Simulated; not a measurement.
**Where Br_O puts its levels in the gap of SnO2 (P4_2/mnm)**

Wanted: the transition levels of a substitutional impurity in SnO2 (P4_2/mnm), from a cell of 72 host atoms with 1 O taken out and 1 Br put in.

Program: an electronic-structure code. Level of theory: place-levels on r2SCAN runs: charge-transition levels and formation energies with image-charge correction and potential alignment at the atomic sites; PAW set soft_1. Results are calculated unless marked as measured.

**Measured values to reproduce.**

For SnO2, rutile (undoped SnO2, value from earlier experiment), “Tunable Transparent Conductors Based on SnO2: Theoretical and Experimental Studies of Codoping” (2024, pmc:11656248) quotes earlier work: band gap (band gap of undoped SnO2, quoted experimental value) about 3.6 eV [Literature value quoted in passing in the theory part as a benchmark; sample form …].

In doubt: warnings of the run leave room for a lower electronic state (in some of the runs), so energies may not be the lowest and differences between runs may mislead.

### 1. Starting point

The cell holds 72 atoms: 24 Sn, 47 O and 1 Br. Cell: a = 9.516 Å, b = 9.516 Å, c = 9.602 Å, α = 90.0°, β = 90.0°, γ = 90.0°. It derives from SnO2 (space group P4_2/mnm). Nearest the centre at fractional (0.403, 0.597, 0.500): Br28 at 0.00 Å, Sn25 at 2.06 Å, Sn62 at 2.07 Å, Sn68 at 2.07 Å, O45 at 2.61 Å, O65 at 2.92 Å, O71 at 2.92 Å, O30 at 2.92 Å.

Coordinates:

```xyz
72
Lattice="9.5155 0.0000 0.0000 0.0000 9.5155 0.0000 0.0000 0.0000 9.6020" Properties=species:S:1:pos:R:3 pbc="T T T"
Sn    2.3789    2.3789    1.6003
Sn    0.0000    0.0000    0.0000
O     0.9233    3.8345    1.6003
O     3.8345    0.9233    1.6003
O     1.4556    1.4556    0.0000
O     3.3022    3.3022    0.0000
Sn    2.3789    2.3789    4.8010
Sn    0.0000    0.0000    3.2007
O     0.9233    3.8345    4.8010
O     3.8345    0.9233    4.8010
O     1.4556    1.4556    3.2007
O     3.3022    3.3022    3.2007
Sn    2.3789    2.3789    8.0017
Sn    0.0000    0.0000    6.4014
O     0.9233    3.8345    8.0017
O     3.8345    0.9233    8.0017
O     1.4556    1.4556    6.4014
O     3.3022    3.3022    6.4014
Sn    2.3789    7.1366    1.6003
Sn    0.0000    4.7578    0.0000
O     0.9233    8.5922    1.6003
O     3.8345    5.6810    1.6003
O     1.4556    6.2134    0.0000
O     3.3022    8.0599    0.0000
Sn    2.3789    7.1366    4.8010
Sn    0.0000    4.7578    3.2007
O     0.9233    8.5922    4.8010
Br    3.8345    5.6810    4.8010
O     1.4556    6.2134    3.2007
O     3.3022    8.0599    3.2007
Sn    2.3789    7.1366    8.0017
Sn    0.0000    4.7578    6.4014
O     0.9233    8.5922    8.0017
O     3.8345    5.6810    8.0017
O     1.4556    6.2134    6.4014
O     3.3022    8.0599    6.4014
Sn    7.1366    2.3789    1.6003
Sn    4.7578    0.0000    0.0000
O     5.6810    3.8345    1.6003
O     8.5922    0.9233    1.6003
O     6.2134    1.4556    0.0000
O     8.0599    3.3022    0.0000
Sn    7.1366    2.3789    4.8010
Sn    4.7578    0.0000    3.2007
O     5.6810    3.8345    4.8010
O     8.5922    0.9233    4.8010
O     6.2134    1.4556    3.2007
O     8.0599    3.3022    3.2007
Sn    7.1366    2.3789    8.0017
Sn    4.7578    0.0000    6.4014
O     5.6810    3.8345    8.0017
O     8.5922    0.9233    8.0017
O     6.2134    1.4556    6.4014
O     8.0599    3.3022    6.4014
Sn    7.1366    7.1366    1.6003
Sn    4.7578    4.7578    0.0000
O     5.6810    8.5922    1.6003
O     8.5922    5.6810    1.6003
O     6.2134    6.2134    0.0000
O     8.0599    8.0599    0.0000
Sn    7.1366    7.1366    4.8010
Sn    4.7578    4.7578    3.2007
O     5.6810    8.5922    4.8010
O     8.5922    5.6810    4.8010
O     6.2134    6.2134    3.2007
O     8.0599    8.0599    3.2007
Sn    7.1366    7.1366    8.0017
Sn    4.7578    4.7578    6.4014
O     5.6810    8.5922    8.0017
O     8.5922    5.6810    8.0017
O     6.2134    6.2134    6.4014
O     8.0599    8.0599    6.4014
```

The host's dielectric constants go in as inputs: (4.60, 4.60, 4.91) for the electrons alone, (13.48, 13.48, 10.42) with the ions, from a response run on this crystal (DFPT, PBEsol) at that run's own cell.

The cell's shortest repeat is 9.5 Å.

### 2. The runs of each charge state

A transition level is the Fermi level at which two charge states cost the same, so each charge needs its own total energy, at its own relaxed structure.

Each atom starts 0.05 Å or so off its site in a random direction: a symmetric start keeps its symmetry, and would miss off-centre moves and Jahn–Teller distortions. Forces are taken at one point at (¼, ¼, ¼). The cell holds 1 electron more than the neutral one, with a uniform background that keeps it neutral on the whole.

The sampling was tested on the host first: at the k-points planned (1x1x1 shifted 0.25 0.25 0.25) its energy lies 0.000 eV an atom from the dense-mesh value, under the bound of 0.02 eV set for this test; that bounds the host's error, not the defect's.

One of the inputs; charge, spin and start change from state to state.

Contents of qm1.relax/input.yaml:

```yaml
crystal:
  lattice:
    - [4.75775154, 0.0, 0.0]
    - [0.0, 4.75775154, 0.0]
    - [0.0, 0.0, 3.20068146]
  atoms:
    - { symbol: Sn, position: [0.5, 0.5, 0.5] }
    - { symbol: Sn, position: [0.0, 0.0, 0.0] }
    - { symbol: O, position: [0.19405723, 0.80594277, 0.5] }
    - { symbol: O, position: [0.80594277, 0.19405723, 0.5] }
    - { symbol: O, position: [0.30594277, 0.30594277, 0.0] }
    - { symbol: O, position: [0.69405723, 0.69405723, 0.0] }
  supercell: [2, 2, 3]
  defects: [{ substitution: { at: 27, symbol: Br } }]
total_charge: -1
basis:
  ecutwfc: 500
  xc_grid: 2
hamiltonian:
  xc: r2scan
  pseudopotentials: { kind: paw, paw: { folder: soft_1 } }
kpoints:
  mp_grid: { grid: [1, 1, 1], shift: [0.25, 0.25, 0.25] }
scf:
  occupations: { method: fixed }
  max_iter: 80
output:
  forces: true
  charged_corrections: { epsilon: [4.6, 4.6, 4.91], static_epsilon: [13.48, 13.48, 10.42] }
relax:
  f_tol: 0.02
  max_steps: 80
  random_displacement: { amplitude: 0.05, seed: 1745 }
checkpoint:
  write: "../qm1.relax.run"
  compress: false
  write_wavefunctions: true
  write_every: 100000
```

Launch:

```bash
dft run input.yaml --threads 4 --pin off --max-ram 15073MiB --backend cpu --events-out ev --progress --plain --runs-dir out
```

Defect states can disperse in a cell of this size, so the energy is taken again at a 2×2×2 shifted mesh, on the relaxed structure.

The run of this state that the levels use, under r2SCAN:

Contents of qm1.point/input.yaml:

```yaml
crystal:
  checkpoint: "../qm1.relax.run"
  host: checkpoint
total_charge: -1
basis:
  ecutwfc: 500
  xc_grid: 2
hamiltonian:
  xc: r2scan
  pseudopotentials: { kind: paw, paw: { folder: soft_1 } }
kpoints:
  mp_grid: { grid: [2, 2, 2], shift: [0.5, 0.5, 0.5] }
scf:
  occupations: { method: fermi_dirac, width: 0.01 }
  max_iter: 80
output:
  forces: true
  eigenvalues: true
  charged_corrections:
    epsilon: [4.6, 4.6, 4.91]
    static_epsilon: [13.48, 13.48, 10.42]
    defect_position: [0.402971, 0.597029, 0.5]
  eigenstates: { localisation: true }
  populations: true
  band_densities: [{ bands: [v1, v1] }, { bands: [c1, c1] }]
  write_density: true
  write_potential: true
  volumetric_format: npy
  elf: true
checkpoint:
  read: "../qm1.relax.run"
  write: "../qm1.point.run"
  compress: false
  write_wavefunctions: false
  write_every: 100000
```

Relaxations under r2SCAN at one point at (¼, ¼, ¼); times on 4 threads of Arm Neoverse V2, shared host:

```tsv
charge	moment (μB)	occupations	outcome	steps	largest displacement against the far atoms (Å)	time
−1	0	fixed	converged	7	0.43	3.2 min
0	1	fixed	converged	10	0.43	9.4 min
+1	0	fixed	converged	7	0.44	3.1 min
```

Single points under r2SCAN at a 2×2×2 shifted mesh; times on 4 threads of Arm Neoverse V2, shared host:

```tsv
charge	moment (μB)	occupations	outcome	time
−1	0	fermi-dirac	converged	2.8 min
0	1	fermi-dirac	converged	5.8 min
+1	0	fermi-dirac	converged	2.3 min
```

Distances (Å) from Br28 to the nearest atoms after relaxation with r2SCAN:

```tsv
charge	moment (μB)	1.	2.	3.	4.	5.	6.
−1	0	Sn 2.42	Sn 2.49	Sn 2.49	O 2.81	O 2.83	O 2.83
0	1	Sn 2.42	Sn 2.48	Sn 2.49	O 2.81	O 2.81	O 2.82
+1	0	Sn 2.42	Sn 2.48	Sn 2.48	O 2.80	O 2.80	O 2.81
```

### 3. Placing the levels, r2SCAN

A charged cell interacts with its images and the background, and its potential has another zero than the host's. place-levels removes the first by a point-charge model, screened by the static dielectric constant since the ions have relaxed around the charge, and the second by comparing potentials at atoms far from the defect.

The host is a run of the defect-free crystal in the same cutoffs, grids and k-points, so that basis and sampling errors cancel in part in the differences. The host is run in a cell of 6 atoms on a matching mesh. Its band edges are searched through the zone by a band path, so the gap is smaller than, or equal to, that on the mesh. Chemical potentials are energies per atom of O (O2 molecule) and Br (solid Br2 (Cmce)), run with the same functional and cutoff.

Contents of levels.point.yaml:

```yaml
host:
  run: host.point.run
states: [qm1.point.run, q0_M1.point.run, qp1.point.run]
geometry_from:
  qm1.point.run: qm1.relax.run
  q0_M1.point.run: q0_M1.relax.run
  qp1.point.run: qp1.relax.run
  host.point.run: host.relax.run
chemical_potentials:
  O:
    energy: -565.989614
    dataset: <sha256 of the dataset>
  Br:
    energy: -2792.869391
    dataset: "<sha256 of the dataset>"
epsilon: [4.6, 4.6, 4.91]
static_epsilon: [13.48, 13.48, 10.42]
vertical:
  - { from: qm1.point.run, to: qm1.point_neutral.run }
  - { from: qp1.point.run, to: qp1.point_neutral.run }
```

Launch:

```bash
dft place-levels levels.point.yaml -- --threads 4 --pin off --max-ram 15073MiB
```

Numbers of over 12 decimals in the logs are rounded to 6 here.

The log of the run:

```text
[... repeated set-up lines and file paths are left out, and long positions are rounded to six places ...]
(+1/0) 1.813 eV above the valence edge (+2.687 eV without the band-filling correction), in the conduction band; not on the lower envelope
(0/-1) 1.798 eV above the valence edge (+2.886 eV without the band-filling correction), in the conduction band; not on the lower envelope
(+1/-1) 1.805 eV above the valence edge (+2.787 eV without the band-filling correction), in the conduction band: charges between them are lowest nowhere
formation energy of charge +1: +3.753 eV with the Fermi level at the valence edge
formation energy of charge 0: +5.565 eV with the Fermi level at the valence edge
formation energy of charge -1: +7.363 eV with the Fermi level at the valence edge
vertical -1 to 0: no energy, since no alignment is typed
  the change from vertical[0].from (qm1.point.run) to vertical[0].to (qm1.point_neutral.run): by its potential at epsilon [4.6, 4.6, 4.91] it stands at 0.337 0.564 0.500, with an rms radius of about 6.8 Å (4.1 3.9 3.8 Å across the planes of the cell's [...]
vertical +1 to 0: no energy, since no alignment is typed
  the change from vertical[1].from (qp1.point.run) to vertical[1].to (qp1.point_neutral.run): by its potential at epsilon [4.6, 4.6, 4.91] it stands at 0.433 0.689 0.499, with an rms radius of about 6.8 Å (3.9 4.1 3.8 Å across the planes of the cell's [...]
  edges by r2scan, gap 1.795 eV; the host is sampled to repeats of 26.91 Å
  the defect's cells are sampled to repeats of 26.91 Å, like sampling
  charge +1: -174462.8774 eV with its correction of +0.399 eV, at epsilon [13.48, 13.48, 10.42], aligned at sites: +0.2269 eV, mean over 39 atomic sites at or beyond 4.76 Å from the defect at [0.4030, 0.5970, 0.5000], with +0.000000 for the charge's moments [...]
  charge 0: +0.000 eV for its dipole among its images, +0.000 omitted
  charge -1: -174439.4368 eV with its correction of -0.217 eV, at epsilon [13.48, 13.48, 10.42], aligned at sites: +0.3892 eV, mean over 39 atomic sites at or beyond 4.76 Å from the defect at [0.4030, 0.5970, 0.5000], with +0.000000 for the charge's moments [...]
  of states[2] (qp1.point.run): it parts from the run at its places by a charge that spreads by about 4.1 Å along one vector (1.6 Å or more is wide), by its potential at epsilon [4.6, 4.6, 4.91], taken for that of held ions (one typed too small widens it), [...]
  of states[1] (q0_M1.point.run): a band-filling correction moves a carrier to the host's band edge, which changes its energy by -0.874 eV; its displacements don't fall off away from the defect: farther atoms stand 0.073 Å off the host's places. [...]
  of states[0] (qm1.point.run): it parts from the run at its places by a charge that spreads by about 4.1 Å along one vector (1.6 Å or more is wide), by its potential at epsilon [4.6, 4.6, 4.91], taken for that of held ions (one typed too small widens it), [...]
  of vertical[0].from (qm1.point.run): its displacements don't fall off away from the defect: farther atoms stand 0.075 Å off the host's places. [...]
  of vertical[0].to (qm1.point_neutral.run): its displacements don't fall off away from the defect: farther atoms stand 0.075 Å off the host's places. [...]
  of vertical[1].from (qp1.point.run): its displacements don't fall off away from the defect: farther atoms stand 0.07 Å off the host's places. [...]
  of vertical[1].to (qp1.point_neutral.run): its displacements don't fall off away from the defect: farther atoms stand 0.07 Å off the host's places. [...]
```

Run time: 0.29 s. Hardware: 4 threads of Arm Neoverse V2, shared host.

Levels between the charges placed, in eV above the valence top:

```tsv
	gap (eV)	(+1/0)	(0/−1)
r2SCAN	1.80	1.81	1.80
```

Corrections by state:

```tsv
charge	moment (μB)	image terms and alignment (eV)	band filling (eV)	ε used	over the lowest of its charge, as the program ranks them, band filling apart (eV)
+1	0.0	0.399	-	principal values (10.42, 13.48, 13.48)	0.000
0	1.0	0.000	-0.874	-	0.000
−1	0.0	-0.217	-1.963	principal values (10.42, 13.48, 13.48)	0.000
```

The charged structures listed were also run neutral, and place-levels reads from each pair, by the potential or the spins, how wide the charge is by which they differ; that can be the carrier of either run.

```tsv
charge	rms radius (Å)	spread where it is widest against the cell (Å)	wide from (Å)	reading
+1	6.8	4.06	1.65	wide
−1	6.8	4.07	1.65	wide
```

The neutral runs of these pairs need not share the spin of the lowest neutral state, and very wide values only mean spread over the cell.

From the program's caveats on the states, each cut to its opening words:

- charge +1, −1: it parts from the run at its places by a charge that spreads by about 4.1 Å along one vector (1.6 Å or more is wide), by its potential at epsilon [4.6, 4.6, [...]
- charge +1: its displacements don't fall off away from the defect: farther atoms stand 0.07 Å off the host's places
- charge 0 (1 μB): a band-filling correction moves a carrier to the host's band edge, which changes its energy by -0.874 eV
- charge 0 (1 μB): its displacements don't fall off away from the defect: farther atoms stand 0.073 Å off the host's places
- charge 0 (1 μB): flagged: stability check not made
- charge −1: a band-filling correction moves a carrier to the host's band edge, which changes its energy by -1.963 eV
- charge −1: its displacements don't fall off away from the defect: farther atoms stand 0.075 Å off the host's places

The host's formation energy from the elements is -1.867 eV per atom; it sets how far the chemical potentials can move.

Formation energies (eV), O-rich (Δμ(O) = 0.00 eV, Δμ(Sn) = -5.60 eV, Δμ(Br) = 0.00 eV):

```tsv
charge	Fermi level at the valence top	at the conduction bottom
+1	3.75	5.55
0	5.57	5.57
−1	7.36	5.57
```

Formation energies (eV), Sn-rich (Δμ(Sn) = 0.00 eV, Δμ(O) = -2.80 eV, Δμ(Br) = 0.00 eV):

```tsv
charge	Fermi level at the valence top	at the conduction bottom
+1	0.95	2.75
0	2.77	2.77
−1	4.56	2.77
```

### 4. The same at the relaxations' own k-points

The relaxations' own energies give the levels at their sampling, for comparison.

Contents of levels.relax_mesh.yaml:

```yaml
host:
  run: host.relax.run
states: [qm1.relax.run, q0_M1.relax.run, qp1.relax.run]
chemical_potentials:
  O:
    energy: -565.989614
    dataset: <sha256 of the dataset>
  Br:
    energy: -2792.869391
    dataset: "<sha256 of the dataset>"
```

Launch:

```bash
dft place-levels levels.relax_mesh.yaml -- --threads 4 --pin off --max-ram 15073MiB
```

The log of the run:

```text
[...]
formation energy of charge +1: +3.754 eV with the Fermi level at the valence edge
formation energy of charge 0: +5.567 eV with the Fermi level at the valence edge
formation energy of charge -1: +7.363 eV with the Fermi level at the valence edge
  edges by r2scan, gap 1.795 eV; the host is sampled to repeats of 13.46 Å
[... the lines on each state left out ...]
```

Elapsed: 0.1 s, on 4 threads.

Levels between neighbouring charges, in eV above the valence top:

```tsv
	gap (eV)	(+1/0)	(0/−1)
one point at (¼, ¼, ¼)	1.80	1.81	1.80
a 2×2×2 shifted mesh	1.80	1.81	1.80
```

Going from one point at (¼, ¼, ¼) to a 2×2×2 shifted mesh moves formation energies against the elements by up to 0.00 eV; band-filling terms, which differ between samplings, are in these energies.

### 5. Results

```
gap of the host                                                          : 1.80 eV (r2SCAN)
level (plus 1/0)                                                         : 1.81 eV above the valence top, past the conduction bottom, not a change between lowest states (2.69 eV above the valence top without the band-filling term)
level (0/minus 1)                                                        : 1.80 eV above the valence top, at the conduction bottom, not a change between lowest states (2.89 eV above the valence top without the band-filling term)
lowest of the charges placed, just above the valence top (0.02 eV)       : +1
lowest of the charges placed, just below the conduction bottom (0.02 eV) : +1
lowest formation energy at mid-gap of the charges run, O-rich            : 4.65 eV
lowest formation energy at mid-gap of the charges run, Sn-rich           : 1.85 eV
```

**Reading.** Of the charges placed (−1, 0 and +1), +1 is the lowest from 0.02 eV above the valence top to 0.02 eV below the conduction bottom, a gap of 1.80 eV. Charges above +1 were not placed, so these runs say nothing of levels that involve them. States placed: +1 at 0 μB; 0 at 1 μB; −1 at 0 μB. Other spin states or structures, where not listed, weren't placed. The program finds carriers beyond a band edge of the host and adds a band-filling term at charge −1 (-1.96 eV) and 0 (-0.87 eV); steps to such a charge show no bound level, and a defect level inside a band would be read the same way. Br is taken at its element; compounds, which aren't counted here, bound the chemical potentials and would shift these formation energies. Going from one point at (¼, ¼, ¼) to a 2×2×2 shifted mesh moves formation energies against the elements by up to 0.00 eV; band-filling terms, which differ between samplings, are in these energies. Limits: r2SCAN makes the gap too small and tends to spread out bound carriers; where a gas molecule sets a chemical potential or the host's formation energy, its binding is uncorrected; spin–orbit coupling, which can matter with heavy atoms, is left out.

Calculation against experiment:

| quantity | measured | r2SCAN |
| --- | --- | --- |
| band gap (least gap of the host) (eV) | 3.6 | 1.80 (-1.80 eV) |

Measured values from pmc:11656248 (2024).

Verdict: The band gap is off by -1.80 eV. Local and semilocal functionals usually give gaps below the measured ones. Spin-orbit coupling, left out here, can change the gap with such heavy elements. Zero-point and thermal motion shift the measured gap.

[Logs are printed without paths, hosts, clocks, repeated set-up lines and the standing remarks that a program may print on its own settings, such as how far it seeks lower states.]

[Hosts, paths, dates, database ids (printed as entryN), source tags and the programs' standing remarks are cut or masked in the printed files.]

[Where a table of states has a column of steps, it counts the stored structures, which are thinned; the runs took as many ionic steps or more.]

[A defect's name tells the site on which it was built; relaxed atoms can leave that site.]

[For some hosts the program warned that the k-mesh of the response run may be too coarse for force constants and the static dielectric constant; such warnings are not shown here.]
